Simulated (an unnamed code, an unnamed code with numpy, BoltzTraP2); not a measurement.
## K2Se: Seebeck coefficient, 600 K against p-type doping, fitted and tested on a withheld row

System: K2Se, 2 K and 1 Se in the cell, space group Fm-3m. Cell as run: a = 5.271, b = 5.271, c = 5.271 Å, angles 60.0, 60.0, 60.0°, 3 atoms. From the study “Band extrema and thermoelectric coefficients of K2Se”.

Method: DFT LDA, scalar-relativistic, plane waves, PAW (unnamed code). Settings shared by all rows: cutoff 420 eV. Semilocal functionals usually give gaps that are too small, and light masses that are too light along with them. Spin–orbit coupling is left out, which can shift and split bands of the heavier elements.

Boltzmann transport in rigid bands with a constant relaxation time, without phonon drag. Mean of the diagonal.

Computed values, one withheld:

| p-type doping (cm⁻³) | Seebeck coefficient, 600 K (μV/K) |
| --- | --- |
| 1.000e17 | 1139.1 |
| 1.000e18 | 940.7 |
| 3.000e18 | 846.0 |
| 1.000e19 | 742.3 |
| 3.000e19 | 647.6 |
| 1.000e20 | 543.8 |
| 3.000e20 | 449.1 |
| 1.000e21 | ? |

Choose a law, fit it, and give the withheld Seebeck coefficient, 600 K (p-type doping = 1.000e21 cm⁻³).

**Law.** For a non-degenerate semiconductor the Seebeck coefficient moves by (k/e) ln 10 = 198 μV/K for each decade of carriers, a straight line in log10 n. Only rows with |S| over 200 μV/K (a picked bound, near the onset of degeneracy) and past any maximum of |S| are used. In symbols, S = c0 + c1 log10 n, with Seebeck coefficient, 600 K in μV/K.

**Fit.** Least squares on 7 rows: the means are 18.9187 for log10 n and 758.371 for the value; the sums about the means are Sxx = 8.63634 and Sxy = -1713.82. So c1 = Sxy/Sxx = -198.443 and c0 = 758.371 − c1 × 18.9187 = 4512.65.

| p-type doping (cm⁻³) | log10 n | computed | fit | computed − fit |
| --- | --- | --- | --- | --- |
| 1.000e17 | 17 | 1139.1 | 1139.12 | -0.02 |
| 1.000e18 | 18 | 940.7 | 940.68 | 0.02 |
| 3.000e18 | 18.477 | 846.0 | 846.02 | -0.02 |
| 1.000e19 | 19 | 742.3 | 742.23 | 0.07 |
| 3.000e19 | 19.477 | 647.6 | 647.58 | 0.02 |
| 1.000e20 | 20 | 543.8 | 543.79 | 0.01 |
| 3.000e20 | 20.477 | 449.1 | 449.13 | -0.03 |

The slope is -198 μV/K a decade, 100 % of the non-degenerate 198.

**Prediction.** At p-type doping = 1.000e21 cm⁻³, log10 n = 21, so the law predicts 345.35 μV/K. The computed value is 345.0 μV/K, 0.35 below the prediction (0.1 % of it). The row lies beyond the fitted rows, so this is an extrapolation. The miss is 11 times the rms residual of the fit, 0.03.

Wall times in the study that this comes from, which may hold more runs than are used here (unnamed code, LDA, K2Se, 3 atoms, cutoff 420 eV), all on 2 threads of Intel Xeon 6975P-C (Granite Rapids), shared host:

| run | k-mesh | dense mesh | runs | wall time |
| --- | --- | --- | --- | --- |
| SCF | 4×4×4 | – | 1 | 0.53 s |
| cell relaxation | 6×6×6 | – | 3 | 1.3 to 3.2 s each |
| SCF | 6×6×6 | – | 1 | 1.5 s |
| SCF, dense-mesh levels and bands, from a saved state | 6×6×6 | 14×14×14 | 1 | 3.1 s |
| SCF and states at listed k-points, from a saved state | 6×6×6 | – | 1 | 2.6 s |

[Hosts, paths, dates, database ids (printed as entryN), source tags and the programs' standing remarks are cut or masked in the printed files.]
